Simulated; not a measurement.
# Charge state −1 of H_F in LiF (Fm-3m)

Wanted: the geometry of H_F at charge −1 in LiF (Fm-3m), and the states that it brings. We take a cell of 54 host atoms with 1 F taken out and 1 H put in.

Method: plane-wave PAW DFT, PBEsol and HSE06; relaxation and single points of a defect supercell at fixed charge in a uniform background.

## (1) Starting point

The cell holds 54 atoms: 27 Li, 26 F and 1 H. Its edges and angles: a = 8.499 Å, b = 8.499 Å, c = 8.499 Å, α = 60.0°, β = 60.0°, γ = 60.0°. It derives from LiF (space group Fm-3m). Nearest the centre at fractional (0.500, 0.500, 0.500): H28 at 0.00 Å, Li47 at 2.00 Å, Li45 at 2.00 Å, Li51 at 2.00 Å, Li35 at 2.00 Å, Li33 at 2.00 Å, Li29 at 2.00 Å, F44 at 2.83 Å. The cell carries charge −1.

Structure file:

```xyz
54
Lattice="0.0000 6.0099 6.0099 6.0099 0.0000 6.0099 6.0099 6.0099 0.0000" Properties=species:S:1:pos:R:3 pbc="T T T"
Li    0.0000    0.0000    0.0000
F     2.0033    2.0033    2.0033
Li    2.0033    2.0033    0.0000
F     4.0066    4.0066    2.0033
Li    4.0066    4.0066    0.0000
F     6.0099    6.0099    2.0033
Li    2.0033    0.0000    2.0033
F     4.0066    2.0033    4.0066
Li    4.0066    2.0033    2.0033
F     6.0099    4.0066    4.0066
Li    6.0099    4.0066    2.0033
F     8.0132    6.0099    4.0066
Li    4.0066    0.0000    4.0066
F     6.0099    2.0033    6.0099
Li    6.0099    2.0033    4.0066
F     8.0132    4.0066    6.0099
Li    8.0132    4.0066    4.0066
F    10.0165    6.0099    6.0099
Li    0.0000    2.0033    2.0033
F     2.0033    4.0066    4.0066
Li    2.0033    4.0066    2.0033
F     4.0066    6.0099    4.0066
Li    4.0066    6.0099    2.0033
F     6.0099    8.0132    4.0066
Li    2.0033    2.0033    4.0066
F     4.0066    4.0066    6.0099
Li    4.0066    4.0066    4.0066
H     6.0099    6.0099    6.0099
Li    6.0099    6.0099    4.0066
F     8.0132    8.0132    6.0099
Li    4.0066    2.0033    6.0099
F     6.0099    4.0066    8.0132
Li    6.0099    4.0066    6.0099
F     8.0132    6.0099    8.0132
Li    8.0132    6.0099    6.0099
F    10.0165    8.0132    8.0132
Li    0.0000    4.0066    4.0066
F     2.0033    6.0099    6.0099
Li    2.0033    6.0099    4.0066
F     4.0066    8.0132    6.0099
Li    4.0066    8.0132    4.0066
F     6.0099   10.0165    6.0099
Li    2.0033    4.0066    6.0099
F     4.0066    6.0099    8.0132
Li    4.0066    6.0099    6.0099
F     6.0099    8.0132    8.0132
Li    6.0099    8.0132    6.0099
F     8.0132   10.0165    8.0132
Li    4.0066    4.0066    8.0132
F     6.0099    6.0099   10.0165
Li    6.0099    6.0099    8.0132
F     8.0132    8.0132   10.0165
Li    8.0132    8.0132    8.0132
F    10.0165   10.0165   10.0165
```

Known beforehand: the electronic dielectric constant, 2.09, and the static one, 9.46, from a response run on this crystal (DFPT, PBEsol) at that run's own cell.

The cell's shortest repeat is 8.5 Å.

Spin is on, and the cell's moment is fixed at 1 μB.

## (2) Relaxation, PBEsol

Random displacements of about 0.05 Å break the site symmetry at the start, so that the relaxation can reach a distorted minimum if there is one. Forces are taken at one point at (¼, ¼, ¼). The cell holds 1 electron more than the neutral one, with a uniform background that keeps it neutral on the whole. The electron count is odd, so at least one spin is unpaired; this run locks the moment at 1 μB.

Contents of qm1_M1.relax/input.yaml:

```yaml
crystal:
  lattice:
    - [0.0, 2.00329385, 2.00329385]
    - [2.00329385, 0.0, 2.00329385]
    - [2.00329385, 2.00329385, 0.0]
  atoms:
    - { symbol: Li, position: [0.0, 0.0, 0.0] }
    - { symbol: F, position: [0.5, 0.5, 0.5] }
  supercell: [3, 3, 3]
  defects: [{ substitution: { at: 27, symbol: H } }]
total_charge: -1
basis:
  ecutwfc: 420
  xc_grid: 2
hamiltonian:
  xc: pbesol
  pseudopotentials: { kind: paw, paw: { folder: soft_1 }, xc_functional: pbe }
kpoints:
  mp_grid: { grid: [1, 1, 1], shift: [0.25, 0.25, 0.25] }
magnetization:
  spin_polarized: true
  initial_magnetization: 1
  spin_locking: { lock_magnetization: hard }
scf:
  occupations: { method: fixed }
  max_iter: 80
output:
  forces: true
  charged_corrections:
    epsilon: 2.09
    static_epsilon: 9.46
    defect_position: [0.5, 0.5, 0.5]
relax:
  f_tol: 0.02
  max_steps: 60
  random_displacement: { amplitude: 0.05, seed: 3658 }
checkpoint:
  write: "../qm1_M1.relax.run"
  compress: false
  write_wavefunctions: true
  write_every: 100000
```

The run is started by

```bash
$ dft run input.yaml --threads 4 --pin off --max-ram 14131MiB --backend cpu --events-out ev --progress --plain --runs-dir out
```

Numbers of over 12 decimals in the logs are rounded to 6 here.

What it wrote:

```text
[... repeated set-up lines and file paths are left out, and long positions are rounded to six places ...]
Engine: dft, aarch64-unknown-linux-gnu
Pseudopotentials: kind: paw
Pseudopotential: Li, paw, valence charge 3, recommended cutoff 420 eV (normal), soft_1/Li.paw
Pseudopotential: F, paw, valence charge 7, recommended cutoff 420 eV (normal), soft_1/F.paw
Pseudopotential: H, paw, valence charge 1, recommended cutoff 420 eV (normal), soft_1/H.paw
Functional definition: PBEsol
  exchange = pbesol_x
  correlation = pbesol_c
Crystal: 54 atoms, lattice volume = 434.138 Å³
Basis set: ecut = 420 eV, 8441 PW (Γ), exchange–correlation on 120×120×120 points (8 copies of the dense FFT grid, shifted against one another)
Bands: 187, of which v1, the nominal top of the filled ones, is band 133 counted from 1 (132 counted from 0)
Symmetry: 1 space group operations
k-points: 1
Non-local potential: Li, projectors of the file, l = 0: 3, l = 1: 2, l = 2: 1
Non-local potential: F, projectors of the file, l = 0: 2, l = 1: 2, l = 2: 1
Non-local potential: H, projectors of the file, l = 0: 2, l = 1: 1
PAW form: soft (Blöchl's): semilocal exchange-correlation on the pseudo side does not see the compensation charge
PAW frozen core: F, regenerated for the run's functional, and the local potential with it (the file was generated under x = pbe(κ = 0.804, μ = 0.219515), c = pbe(β = 0.066725))
PAW one-centre angular grid: Li, 110 points (default); XC on 64 Gauss nodes
PAW one-centre angular grid: F, 110 points (default); XC on 64 Gauss nodes
PAW one-centre angular grid: H, 110 points (default); XC on 64 Gauss nodes
Initial density: superposition of atomic densities (chi_scale 0.1, normalization cell, long waves kept (reshape's long-wave potential 0.35 eV rms))
Starting moments: Σ|m| = 1 μB on 54 of 54 sites
Initial wavefunctions: pseudopotential atomic-orbital guess
Functional: x = pbesol(κ = 0.804, μ = 0.123457), c = pbesol(β = 0.046)
SCF iter   1: F=—  HF=-26381.183450 eV  |F-HF|=—  |Δ(HF+E_count)|=         —  Δρ=3.86e-2 (↑3.80e-2 ↓3.86e-2)  dr2=2.15e1  dr2_m=7.92e-2  M=1.000 μB ∫|m|=1.007 μB  β_m=0.30  ethr=3.10e-3  ⟨swp⟩=4.0  Hψ=1213  notcnv=0  defer=98
preconditioner: auto → Resta (q_TF=auto, 2.513 Å⁻¹)  ε∞=3.3  [insulator: Δε(μ)=0.271 eV  Ē_g=14.739 eV  n_scr=112 (ndim 8)  ℏωp=22.5 eV  f_vac=0.000  ε∞_Penn≈3.3]
spin=Collinear: Resta preconditioning applied to the charge; magnetization (m = ρ↑ − ρ↓) channel mixes plain (no charge-response kernel on spin).
SCF iter   2: F=—  HF=-26378.910759 eV  |F-HF|=—  |Δ(HF+E_count)|=    2.27e0  Δρ=2.32e-2 (↑2.14e-2 ↓2.32e-2)  dr2=7.34e0  dr2_m=1.85e-2  M=1.000 μB ∫|m|=1.004 μB  β_m=0.47  ethr=3.10e-3  ⟨swp⟩=2.0  Hψ=484  notcnv=0  defer=102
SCF iter   3: F=—  HF=-26379.203011 eV  |F-HF|=—  |Δ(HF+E_count)|=   2.92e-1  Δρ=8.87e-3 (↑8.09e-3 ↓8.87e-3)  dr2=8.41e-1  dr2_m=1.11e-2  M=1.000 μB ∫|m|=1.025 μB  β_m=0.61  ethr=2.77e-3  ⟨swp⟩=2.0  Hψ=402  notcnv=0  defer=97
SCF iter   4: F=—  HF=-26379.297789 eV  |F-HF|=—  |Δ(HF+E_count)|=   9.48e-2  Δρ=1.82e-3 (↑1.72e-3 ↓1.82e-3)  dr2=4.58e-2  dr2_m=6.55e-4  M=1.000 μB ∫|m|=1.029 μB  β_m=0.70  ethr=3.17e-4  ⟨swp⟩=2.5  Hψ=415  notcnv=0  defer=103
SCF iter   5: F=—  HF=-26379.311669 eV  |F-HF|=—  |Δ(HF+E_count)|=   1.39e-2  Δρ=6.98e-4 (↑6.23e-4 ↓6.98e-4)  dr2=4.68e-3  dr2_m=6.79e-5  M=1.000 μB ∫|m|=1.030 μB  β_m=0.75  ethr=1.73e-5  ⟨swp⟩=2.5  Hψ=506  notcnv=0  defer=105
SCF iter   6: F=—  HF=-26379.314000 eV  |F-HF|=—  |Δ(HF+E_count)|=   2.33e-3  Δρ=3.50e-4 (↑3.50e-4 ↓3.05e-4)  dr2=1.01e-3  dr2_m=7.87e-6  M=1.000 μB ∫|m|=1.030 μB  β_m=0.70  ethr=1.77e-6  ⟨swp⟩=2.0  Hψ=513  notcnv=0  defer=105
SCF iter   7: F=—  HF=-26379.314061 eV  |F-HF|=—  |Δ(HF+E_count)|=   6.10e-5  Δρ=4.47e-5 (↑4.47e-5 ↓4.30e-5)  dr2=3.30e-5  dr2_m=3.86e-7  M=1.000 μB ∫|m|=1.030 μB  β_m=0.85  ethr=3.82e-7  ⟨swp⟩=2.5  Hψ=470  notcnv=0  defer=105
SCF iter   8: F=—  HF=-26379.314078 eV  |F-HF|=—  |Δ(HF+E_count)|=   1.70e-5  Δρ=1.22e-5 (↑1.21e-5 ↓1.22e-5)  dr2=1.91e-6  dr2_m=2.79e-8  M=1.000 μB ∫|m|=1.030 μB  β_m=0.85  ethr=3.77e-9  ⟨swp⟩=3.5  Hψ=911  notcnv=0
SCF iter   9: F=-26379.314078 eV  HF=-26379.314079 eV  |F-HF|=3.85e-7  |Δ(HF+E_count)|=   2.21e-8  Δρ=7.16e-6 (↑7.16e-6 ↓7.09e-6)  dr2=5.62e-7  dr2_m=4.95e-9  M=1.000 μB ∫|m|=1.030 μB  ethr=7.21e-10  ⟨swp⟩=2.0  Hψ=647  notcnv=0
SCF 1 converged in 9 iterations: F = -26379.314078 eV  dr2 = 5.62e-7
  greatest PAW one-centre occupation: 1.000 electrons in one spin orbital (limit 2), on the Li atom at site 48 (counted from 0), in its partial waves of l = 0
relax step   1: F+E_penalty+E_count = -26379.31407812 eV  Δ(F+E_penalty+E_count) = +0.000e0 eV  max|allowed force component| = 3.740e-1 eV/Å  Δτ_max = 0.0000 Å  (9 SCF iters, dr2 threshold 1.00e-5 eV, accepted)
[... the SCF cycles and remarks between the steps are left out from here to the last step ...]
relax step   2: F+E_penalty+E_count = -26379.45005852 eV  Δ(F+E_penalty+E_count) = -1.360e-1 eV  max|allowed force component| = 2.390e-1 eV/Å  Δτ_max = 0.0723 Å  (5 SCF iters, dr2 threshold 8.74e-6 eV, accepted)
relax step   3: F+E_penalty+E_count = -26379.60027614 eV  Δ(F+E_penalty+E_count) = -1.502e-1 eV  max|allowed force component| = 3.782e-2 eV/Å  Δτ_max = 0.0567 Å  (6 SCF iters, dr2 threshold 3.57e-6 eV, accepted)
SCF iter   1: F=—  HF=-26379.600918 eV  |F-HF|=—  |Δ(HF+E_count)|=         —  Δρ=5.54e-4 (↑5.06e-4 ↓5.54e-4)  dr2=1.91e-3  dr2_m=1.52e-5  M=1.000 μB ∫|m|=1.029 μB  β_m=0.30  ethr=8.36e-6  ⟨swp⟩=5.0  Hψ=698  notcnv=0  defer=105
SCF iter   2: F=—  HF=-26379.601317 eV  |F-HF|=—  |Δ(HF+E_count)|=   3.98e-4  Δρ=3.97e-4 (↑3.60e-4 ↓3.97e-4)  dr2=1.04e-3  dr2_m=7.21e-6  M=1.000 μB ∫|m|=1.029 μB  β_m=0.65  ethr=7.20e-7  ⟨swp⟩=1.0  Hψ=390  notcnv=0  defer=104
SCF iter   3: F=—  HF=-26379.601727 eV  |F-HF|=—  |Δ(HF+E_count)|=   4.10e-4  Δρ=4.79e-5 (↑4.13e-5 ↓4.79e-5)  dr2=2.48e-5  dr2_m=1.56e-7  M=1.000 μB ∫|m|=1.029 μB  β_m=0.60  ethr=3.91e-7  ⟨swp⟩=2.0  Hψ=539  notcnv=0  defer=100
SCF iter   4: F=—  HF=-26379.602293 eV  |F-HF|=—  |Δ(HF+E_count)|=   5.66e-4  Δρ=1.92e-5 (↑1.90e-5 ↓1.92e-5)  dr2=2.78e-6  dr2_m=9.28e-8  M=1.000 μB ∫|m|=1.029 μB  β_m=0.79  ethr=9.35e-9  ⟨swp⟩=3.0  Hψ=446  notcnv=0  defer=92
SCF iter   5: F=—  HF=-26379.602295 eV  |F-HF|=—  |Δ(HF+E_count)|=   2.05e-6  Δρ=3.38e-6 (↑3.11e-6 ↓3.38e-6)  dr2=1.27e-7  dr2_m=1.29e-9  M=1.000 μB ∫|m|=1.029 μB  β_m=0.90  ethr=1.05e-9  ⟨swp⟩=2.0  Hψ=539  notcnv=0  defer=92
SCF iter   6: F=-26379.602295 eV  HF=-26379.602295 eV  |F-HF|=1.24e-8  |Δ(HF+E_count)|=   9.16e-8  Δρ=1.44e-6 (↑1.44e-6 ↓1.43e-6)  dr2=1.90e-8  dr2_m=1.15e-10  M=1.000 μB ∫|m|=1.029 μB  ethr=3.77e-11  ⟨swp⟩=3.0  Hψ=911  notcnv=0
SCF 4 converged in 6 iterations: F = -26379.602295 eV  dr2 = 1.90e-8
relax step   4: F+E_penalty+E_count = -26379.60229494 eV  Δ(F+E_penalty+E_count) = -2.019e-3 eV  max|allowed force component| = 1.805e-2 eV/Å  Δτ_max = 0.0116 Å  (6 SCF iters, accepted)
NSCF: frozen V_eff on 1 k-points
the band table was solved once a step of the walk had ended and its energy, with any forces and stress, was formed, with the checks that follow a solve (1824 applications of the Hamiltonian). They found nothing against the state; [...]
SCF converged after 6 iterations
Stability checked in part: among states of this total moment the steps that led to this state did not find it unstable. No probe was made; neither looks for a lower state of another moment (fixed_total_moment; see scf.lower_state_search)
Magnetization: 1.0000 μB (133.0000 up, 132.0000 down)
Absolute magnetization: 1.0323 μB (∫|ρ↑−ρ↓|, with the PAW one-centre terms)
Spin contamination: 0.0004 ħ² per cell (⟨S²⟩ above its minimum at these occupations)
Per-site moments (μB) at R_I (Å): [(0.00831716, 0.827903), (0.00291955, 0.826616), (0.00591063, 0.824091), [... 51 left out ...]
Free energy (F): -26379.602295 eV
Harris-Foulkes:  -26379.602295 eV  (|F-HF|=1.24e-8)
Internal energy: -26379.602295 eV  (E = F + TS)
E sigma→0 (E₀):  -26379.602295 eV
Fermi energy:    10.073028 (↑ 10.073028, ↓ 2.879384) eV
--- Per-component energies (eV) ---
  E_band       = -3131.943917
  E_kinetic    = 5655.897516
  E_local      = -17317.818966  (includes V_loc(G=0)·N_el)
  E_nonlocal   = 1752.990500
  E_hartree    = 6018.768031
  E_xc         = -2259.685594
  E_vxc        = -2919.781250  (∫ρ·V_xc dr)
  E_paw        = -5767.046132  (= ΣΔE_a)
  E_vpaw       = -2340.805641  (= ΣTr[D̂ρ^β])
  E_aug_tail   = 0.024935  (compensation charges beyond the density's cutoff)
  E_ewald      = -14463.836095
  E_core_change = 1.103509  (= ΣΔE_core)
  E_smearing   = -0.000000  (= −TS)
  E_closure    = 0.000000  (closes the sum)
  E_deformation_potential = -15.646031  (in the stress; not in F)
  Σ components = -26379.602295   (vs F -26379.602295, Δ=0.00e0)
--- Forces (eV/Å), atoms counted from 1 ---
  atom   1  Li    -0.00022298     0.00127538    -0.00202090
  atom   2  F      0.00260418     0.00705515    -0.00594522
  [... 7 atoms left out ...]
  atom  10  F      0.00337604     0.00455535     0.00249927
  [... 13 atoms left out ...]
  atom  24  F     -0.01701647    -0.00670106     0.00722178
  [... 1 atom left out ...]
  atom  26  F      0.00537623     0.00683743    -0.00893759
  [... 1 atom left out ...]
  atom  28  H     -0.00045605     0.00038939    -0.00018519
  atom  29  Li     0.00174919     0.00035236    -0.00317315
  [... 3 atoms left out ...]
  atom  33  Li    -0.00318662    -0.00268151     0.00259028
  [... 1 atom left out ...]
  atom  35  Li     0.00473719     0.00297018    -0.00210844
  [... 9 atoms left out ...]
  atom  45  Li    -0.00462812    -0.00294183     0.00243284
  [... 1 atom left out ...]
  atom  47  Li     0.00301092     0.00232637     0.00063401
  [... 3 atoms left out ...]
  atom  51  Li    -0.00413574    -0.00083531     0.00390010
  [... 3 atoms left out ...]
  max |Σ_I F_I| component: 6.36e-6 eV/Å
--- Charged-cell corrections in eV (Makov–Payne, q = -1.000 e, ε = 9.460) ---
  F (periodic)     = -26379.602295  (uncorrected; the corrections below are reported, never added to it)
  E_corr1          = +0.290309  (monopole, q²α_M/2εL)
  F Makov-Payne    = -26379.311986  (F + E_corr1; no measured alignment; for a localised charge, not one spread in a band: unchecked)
  no potential alignment in this run, which stands beside a crystal: run the host's input off dft write-host-input, and read the two finished runs by dft place-levels (neither reads a slab, a wire or a sheet, whose cell leaves a vacuum)
--- Band table (eV) ---
  k-point 0 ↑: bands = ["-39.3316", "-39.3031", "-39.2951", "-39.2935", [... 179 left out ...] "18.1061", "18.4886", "18.9116", "18.9222"]
  k-point 0 ↓: bands = ["-39.3145", "-39.2858", "-39.2780", "-39.2765", [... 179 left out ...] "18.2447", "18.6162", "18.9942", "19.0043"]
--- Relaxed structure (4 steps of the walk, 4 accepted, 0 SCFs on fresh bases) ---
  F+E_penalty+E_count = -26379.60229494 eV   max|allowed force component| = 1.805e-2 eV/Å
  atoms:
    - { symbol: Li, position: [8.265357555697371e-5, 0.000211, 0.000401] }
    - { symbol: F, position: [0.166850, 0.167022, 0.166950] }
    [... 7 atoms left out ...]
    - { symbol: F, position: [0.167277, 0.500698, 0.500859] }
    [... 13 atoms left out ...]
    - { symbol: F, position: [0.499928, 0.167770, 0.833217] }
    [... 1 atom left out ...]
    - { symbol: F, position: [0.500734, 0.500881, 0.167337] }
    [... 1 atom left out ...]
    - { symbol: H, position: [0.500093, 0.500187, 0.500443] }
    - { symbol: Li, position: [0.333307, 0.333359, 0.667294] }
    [... 3 atoms left out ...]
    - { symbol: Li, position: [0.333282, 0.667052, 0.333588] }
    [... 1 atom left out ...]
    - { symbol: Li, position: [0.333331, 0.666894, 0.667109] }
    [... 9 atoms left out ...]
    - { symbol: Li, position: [0.666918, 0.333528, 0.333610] }
    [... 1 atom left out ...]
    - { symbol: Li, position: [0.666928, 0.333293, 0.667216] }
    [... 3 atoms left out ...]
    - { symbol: Li, position: [0.666944, 0.667076, 0.333486] }
    [... 3 atoms left out ...]
```

Run time: 30 s. Hardware: 4 threads of Arm Neoverse V1, shared host; peak memory 1.2 GiB.

The steps of the relaxation:

| step | energy less that of the first step (eV) | largest force component (eV/Å) |
| --- | --- | --- |
| 1 | 0.0000 | 0.3740 |
| 2 | -0.1360 | 0.2390 |
| 3 | -0.2862 | 0.0378 |
| 4 | -0.2882 | 0.0181 |

The atoms that moved most (Å, from the sites as typed, ahead of the random displacement, the mean shift of all atoms taken out):

| atom | dx | dy | dz | length |
| --- | --- | --- | --- | --- |
| F26 | 0.006 | 0.005 | 0.008 | 0.011 |
| F46 | -0.007 | -0.006 | -0.005 | 0.011 |
| F30 | -0.005 | -0.005 | -0.008 | 0.011 |
| F34 | -0.006 | -0.006 | -0.005 | 0.011 |
| F10 | 0.006 | 0.006 | 0.006 | 0.010 |
| F22 | 0.006 | 0.006 | 0.006 | 0.010 |
| F8 | -0.006 | -0.007 | -0.004 | 0.010 |
| F36 | 0.006 | 0.006 | 0.003 | 0.009 |

The largest force component ends at 0.0181 eV/Å, within the tolerance of 0.02 eV/Å. The energy fell by 0.29 eV, counted from the randomly displaced start.

Neighbours of H28 at the end:

| atom | distance (Å) |
| --- | --- |
| Li35 | 2.004 |
| Li45 | 2.004 |
| Li47 | 2.005 |
| Li29 | 2.005 |
| Li33 | 2.005 |
| Li51 | 2.006 |
| F34 | 2.825 |
| F10 | 2.825 |
| F46 | 2.825 |
| F22 | 2.825 |
| F30 | 2.825 |
| F26 | 2.825 |
| F16 | 2.826 |
| F12 | 2.827 |
| F32 | 2.827 |
| F40 | 2.827 |

(Part 1 of 3 ends here.)

[Logs are printed without paths, hosts, clocks, repeated set-up lines and the standing remarks that a program may print on its own settings, such as how far it seeks lower states.]

[Hosts, paths, dates, database ids (printed as entryN), source tags and the programs' standing remarks are cut or masked in the printed files.]

[A defect's name tells the site on which it was built; relaxed atoms can leave that site.]

[For some hosts the program warned that the k-mesh of the response run may be too coarse for force constants and the static dielectric constant; such warnings are not shown here.]
